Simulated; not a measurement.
# MnBr2: screened interactions by constrained RPA, part 2 of 2

Wanted: U, U′ and J for a model of MnBr2, with the screening inside the target bands removed.

PBE, without spin polarisation; plane waves, no spin–orbit coupling.

So far. Step 3 (Target: d shell, bands v3 to c2 (loose bound)): On average 88 % of these bands' weight lies on the d shell and 11 % on ligand p. Step 4 (Target: d shell, bands v3 to c2 (sum over bands …): On average 88 % of these bands' weight lies on the d shell and 11 % on ligand p.

The database entry behind the starting cell has ideal inner coordinates that were not refined, so it need not match the best structure at ambient conditions.

## Step 5: Target: d shell, bands v3 to c2 (loose bound, smooth pair densities)

The whole shell is the model, so no transition inside it screens. The screening is solved for all empty bands at once, to a loose bound. Pair densities without the part inside the atoms miss short-range charge.

The input, input.yaml:

```yaml
crystal:
  lattice:
    - [3.82, 0.0, 0.0]
    - [-1.91, 3.308217042, 0.0]
    - [0.0, 0.0, 6.19]
  atoms:
    - { symbol: Mn, position: [0.0, 0.0, 0.0] }
    - { symbol: Br, position: [0.333333333, 0.666666667, 0.25] }
    - { symbol: Br, position: [0.666666667, 0.333333333, 0.75] }
kpoints:
  mp_grid: { grid: [5, 5, 3] }
hamiltonian:
  xc: pbe
scf:
  occupations: { method: fermi_dirac, width: 0.1 }
  n_extra_bands: 16
output:
  eigenvalues: true
  crpa:
    kmesh: [5, 5, 3]
    target_bands: [v3, c2]
    projections: [{ species: Mn, l: d }]
    accuracy: low
    pair_densities: pseudo
magnetization:
  spin_polarized: false
```

The run is started by

```bash
$ dft run input.yaml --threads 4 --pin off --max-ram 8192MiB --backend cpu --events-out ev --progress --plain --runs-dir out
```

Numbers of over 12 decimals in the logs are rounded to 6 here.

The program printed:

```text
[...]
Crystal: 3 atoms, lattice volume = 78.225 Å³
Basis set: ecut = 420 eV, 1521 PW (Γ)
Bands: 31, of which v1, the nominal top of the filled ones, is band 15 counted from 1 (14 counted from 0)
Symmetry: 12 space group operations
[...]
k-points: 12 of 75
[...]
screened, to within: U = 7.5e-2 eV, U' = 7.5e-2 eV, J = 2.1e-3 eV
      screened d-shell averages, to within: U_bar = 7.2e-2 eV, J_bar = 2.9e-3 eV
      screened, sum over states alone: U = 4.3318 eV, U' = 3.1436 eV, J = 0.5955 eV
      screened d-shell averages, sum over states alone: U_bar = F0 = 3.3813 eV, J_bar = 0.8331 eV
      bare: V = 18.6034 eV, V' = 17.3499 eV, J = 0.6306 eV
      bare d-shell averages: V_bar = F0 = 17.6006 eV, J_bar = 0.8813 eV
[...]
[key lines of the parts left out:]
SCF converged after 7 iterations
Free energy (F): -9465.029730 eV
Fermi energy:    5.943922 eV
```

It took 1.8 min on 4 threads of Arm Neoverse V1, shared host; peak memory 0.57 GiB.

On average 88 % of these bands' weight lies on the d shell and 11 % on ligand p.

```
shell  U (eV)  U′ (eV)  J (eV)  bare U (eV)  bare J (eV)
Mn1 d    3.97     2.93    0.51        18.60         0.63
```

## Step 6: Target: d shell with ligand p, bands v9 to c2 (loose bound)

With the ligand bands in the model the orbitals are more compact and transitions between ligand and shell no longer screen. The screening is solved for all empty bands at once, to a loose bound.

Changes to input.yaml since step 5:

```diff
@@ -20,6 +20,5 @@
     kmesh: [5, 5, 3]
-    target_bands: [v3, c2]
-    projections: [{ species: Mn, l: d }]
+    target_bands: [v9, c2]
+    projections: [{ species: Mn, l: d }, { species: Br, l: p }]
     accuracy: low
-    pair_densities: pseudo
 magnetization:
```

The program printed:

```text
[...]
Crystal: 3 atoms, lattice volume = 78.225 Å³
Basis set: ecut = 420 eV, 1521 PW (Γ)
Bands: 31, of which v1, the nominal top of the filled ones, is band 15 counted from 1 (14 counted from 0)
Symmetry: 12 space group operations
[...]
k-points: 12 of 75
[...]
screened: U = 5.3086 eV, U' = 4.4089 eV, J = 0.4584 eV
      screened, to within: U = 5.2e-2 eV, U' = 5.2e-2 eV, J = 5.5e-3 eV
      bare: V = 12.1161 eV, V' = 10.7691 eV, J = 0.6857 eV
    Site 2, 4P, 3 of 3 p orbitals (Wannier functions 9, 10, 11; wannier90's mr 1, 2, 3):
      screened: U = 5.3086 eV, U' = 4.4089 eV, J = 0.4584 eV
      screened, to within: U = 5.2e-2 eV, U' = 5.2e-2 eV, J = 5.5e-3 eV
      bare: V = 12.1161 eV, V' = 10.7691 eV, J = 0.6857 eV
[...]
[key lines of the parts left out:]
SCF converged after 7 iterations
Free energy (F): -9465.029730 eV
Fermi energy:    5.943922 eV
```

Wall time 11 min (4 threads); peak memory 0.73 GiB; 44 min of CPU time.

On average 45 % of these bands' weight lies on the d shell and 52 % on ligand p.

```
shell  U (eV)  U′ (eV)  J (eV)  bare U (eV)  bare J (eV)
Mn1 d    7.43     6.23    0.60        21.13         0.73
Br2 p    5.31     4.41    0.46        12.12         0.69
Br3 p    5.31     4.41    0.46        12.12         0.69
```

## Step 7: Target: d shell with ligand p, bands v9 to c2 (sum over bands, screening cutoff 68 eV, 40 empty bands)

With the ligand bands in the model the orbitals are more compact and transitions between ligand and shell no longer screen. The screening is summed over a limited number of empty bands, which is cheaper and leaves a tail out.

Changes to input.yaml since step 6:

```diff
@@ -22,3 +22,5 @@
     projections: [{ species: Mn, l: d }, { species: Br, l: p }]
-    accuracy: low
+    accuracy: sum_over_states
+    n_empty_bands: 40
+    ecut_chi: 68
 magnetization:
```

The program printed:

```text
[...]
Crystal: 3 atoms, lattice volume = 78.225 Å³
Basis set: ecut = 420 eV, 1521 PW (Γ)
Bands: 31, of which v1, the nominal top of the filled ones, is band 15 counted from 1 (14 counted from 0)
Symmetry: 12 space group operations
[...]
k-points: 12 of 75
[...]
screened: U = 7.6142 eV, U' = 6.3641 eV, J = 0.6281 eV
      bare: V = 21.1330 eV, V' = 19.6810 eV, J = 0.7274 eV
    Site 1, 4P, 3 of 3 p orbitals (Wannier functions 6, 7, 8; wannier90's mr 1, 2, 3):
      screened: U = 5.4233 eV, U' = 4.4476 eV, J = 0.4970 eV
      bare: V = 12.1161 eV, V' = 10.7691 eV, J = 0.6857 eV
    Site 2, 4P, 3 of 3 p orbitals (Wannier functions 9, 10, 11; wannier90's mr 1, 2, 3):
      screened: U = 5.4233 eV, U' = 4.4476 eV, J = 0.4970 eV
      bare: V = 12.1161 eV, V' = 10.7691 eV, J = 0.6857 eV
[...]
[key lines of the parts left out:]
SCF converged after 7 iterations
Free energy (F): -9465.029730 eV
Fermi energy:    5.943922 eV
```

It took 47 s on 4 threads; peak memory 0.72 GiB; 2.9 min of CPU time.

On average 45 % of these bands' weight lies on the d shell and 52 % on ligand p.

```
shell  U (eV)  U′ (eV)  J (eV)  bare U (eV)  bare J (eV)
Mn1 d    7.61     6.36    0.63        21.13         0.73
Br2 p    5.42     4.45    0.50        12.12         0.69
Br3 p    5.42     4.45    0.50        12.12         0.69
```

## Step 8: Target: d shell with ligand p, bands v9 to c2 (loose bound, smooth pair densities)

With the ligand bands in the model the orbitals are more compact and transitions between ligand and shell no longer screen. The screening is solved for all empty bands at once, to a loose bound. Pair densities without the part inside the atoms miss short-range charge.

Changes to input.yaml since step 7:

```diff
@@ -22,5 +22,4 @@
     projections: [{ species: Mn, l: d }, { species: Br, l: p }]
-    accuracy: sum_over_states
-    n_empty_bands: 40
-    ecut_chi: 68
+    accuracy: low
+    pair_densities: pseudo
 magnetization:
```

The program printed:

```text
[...]
Crystal: 3 atoms, lattice volume = 78.225 Å³
Basis set: ecut = 420 eV, 1521 PW (Γ)
Bands: 31, of which v1, the nominal top of the filled ones, is band 15 counted from 1 (14 counted from 0)
Symmetry: 12 space group operations
[...]
k-points: 12 of 75
[...]
screened, sum over states alone: U = 5.6371 eV, U' = 4.5207 eV, J = 0.5699 eV
      bare: V = 12.1161 eV, V' = 10.7691 eV, J = 0.6857 eV
    Site 2, 4P, 3 of 3 p orbitals (Wannier functions 9, 10, 11; wannier90's mr 1, 2, 3):
      screened: U = 5.3181 eV, U' = 4.4098 eV, J = 0.4626 eV
      screened, to within: U = 1.8e-2 eV, U' = 1.8e-2 eV, J = 1.7e-3 eV
      screened, sum over states alone: U = 5.6371 eV, U' = 4.5207 eV, J = 0.5699 eV
      bare: V = 12.1161 eV, V' = 10.7691 eV, J = 0.6857 eV
[...]
[key lines of the parts left out:]
SCF converged after 7 iterations
Free energy (F): -9465.029730 eV
Fermi energy:    5.943922 eV
```

Run time: 11 min. Hardware: 4 threads; peak memory 0.71 GiB; 43 min of CPU time.

On average 45 % of these bands' weight lies on the d shell and 52 % on ligand p.

```
shell  U (eV)  U′ (eV)  J (eV)  bare U (eV)  bare J (eV)
Mn1 d    7.47     6.22    0.62        21.13         0.73
Br2 p    5.32     4.41    0.46        12.12         0.69
Br3 p    5.32     4.41    0.46        12.12         0.69
```

## Step 9: All models together

```
               target                                                settings  U(Mn) (eV)  J (eV)  U over bare U  CPU time
              d shell                                             loose bound        3.92    0.49           0.21     6 min
              d shell  sum over bands, screening cutoff 68 eV, 40 empty bands        4.18    0.54           0.22      26 s
              d shell                      loose bound, smooth pair densities        3.97    0.51           0.21   6.9 min
d shell with ligand p                                             loose bound        7.43    0.60           0.35    44 min
d shell with ligand p  sum over bands, screening cutoff 68 eV, 40 empty bands        7.61    0.63           0.36   2.9 min
d shell with ligand p                      loose bound, smooth pair densities        7.47    0.62           0.35    43 min
```

## Step 10: What came out

```yaml
u_mn_d_shell: 3.92 eV
u_mn_d_shell_with_ligand_p: 7.43 eV
j_mn_d_shell: 0.489 eV
j_mn_d_shell_with_ligand_p: 0.596 eV
```

What this shows: For Mn in MnBr2 the d shell model has U = 3.92 eV and J = 0.49 eV. In the d shell model screening cuts U from 18.6 to 3.92 eV, while J keeps 78 % of its bare value, since exchange moves no net charge and is hard to screen. U depends on the model: 3.92 eV for d shell and 7.43 eV for d shell with ligand p. A wider target removes more screening and makes the orbitals more compact. The plain sum over bands gives 4.18 eV, +7 % from the bounded value, at 0.071 times its CPU time. The open shell is treated without spin polarisation, as is usual for a model's starting point; a magnetic state would screen otherwise. The values are static and belong to projected orbitals on a coarse mesh, with which they are not converged; they are not the U of linear response.

[Logs and program files are shortened in this print: banners, set-up blocks, solver, clock and traceback lines can be left out without a mark of their own.]

[Logs are printed without paths, hosts, clocks, repeated set-up lines and the standing remarks that a program may print on its own settings, such as how far it seeks lower states.]

[Hosts, paths, dates, database ids (printed as entryN), source tags and the programs' standing remarks are cut or masked in the printed files.]

[Where a cell is said to come from a database of computed structures, the database is the Materials Project.]
